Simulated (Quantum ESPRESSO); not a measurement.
Records of electronic-structure calculations.

```xyz
5
Lattice="4.144 0.000 0.000 0.000 4.144 0.000 0.000 0.000 4.144" Properties=species:S:1:pos:R:3 pbc="T T T" subject="BaZrO3 (Pm-3m): modes at Γ and the response to a field" method="DFT LDA, scalar-relativistic, plane waves, PseudoDojo norm-conserving pseudopotentials" program="Quantum ESPRESSO 7.5" settings_of_one_run="cutoff 72 Ry, 6×6×6 k-mesh, fixed occupations, response threshold 1.00e-18, field response on, q point (0, 0, 0)" notes="Left out of this account: PBE with PseudoDojo NC, since it is gradient-corrected and no frozen-mode check or second program bears its response out. What is said of the levels holds for those shown. These are harmonic frequencies at zero temperature: anharmonic shifts and linewidths and thermal expansion are left out. Spin-orbit coupling is left out, which can matter for the heavy elements here. The relaxation ran at 72 Ry, under the 84 Ry recommended for these files; the stress of so short a basis can leave the cell about one per cent too small." space_group_after_relaxation="Pm-3m" volume_per_atom="14.2 Å³" gap_on_the_k_mesh="3.18 eV" highest_optical_zone_centre_mode_no_lo_to_term="530.8 cm⁻¹" lowest_optical_zone_centre_mode="99.2 cm⁻¹" highest_mode_moved_by_the_lo_to_term="719.5 cm⁻¹" mean_high_frequency_dielectric_constant="4.90" largest_born_charge_in_size_third_of_the_trace="6.11 e" mean_static_dielectric_constant="62.9" imaginary_optical_modes_at_the_zone_centre_no_q_mesh_in_this_session="none"
Ba    0.000    0.000    0.000
Zr    2.072    2.072    2.072
O     0.000    2.072    2.072
O     2.072    0.000    2.072
O     2.072    2.072    0.000
```

Measured cost of this study's runs, whether or not they are used above (LDA, BaZrO3, 5 atoms, cutoff 72 Ry), on shared hosts:

| program | run | k-mesh | hardware | runs | wall time |
| --- | --- | --- | --- | --- | --- |
| Quantum ESPRESSO's pw.x | SCF | 4×4×4 | 4 MPI ranks of Arm Neoverse V1 | 1 | 7.9 s |
| Quantum ESPRESSO's pw.x | cell relaxation | 6×6×6 | 4 MPI ranks of Arm Neoverse V1 | 2 | 79 s to 1.7 min each |
| Quantum ESPRESSO's pw.x | SCF | 6×6×6 | 4 MPI ranks of Arm Neoverse V1 | 1 | 34 s |
| Quantum ESPRESSO's ph.x | phonons by linear response | 6×6×6 | 4 MPI ranks of Arm Neoverse V1 | 1 | 12 min |
| Quantum ESPRESSO's dynmat.x | zone-centre modes, IR and Raman | 6×6×6 | 1 thread of Arm Neoverse V1 | 2 | 0.51 to 0.57 s each |

Each time is that of one step. Some steps read the files of earlier runs, which need not all be listed here.

[Host names and launcher messages were left out of these logs when they were recorded.]

[Logs are printed without paths, hosts, clocks, repeated set-up lines and the standing remarks that a program may print on its own settings, such as how far it seeks lower states.]

[Hosts, paths, dates, database ids (printed as entryN), source tags and the programs' standing remarks are cut or masked in the printed files.]
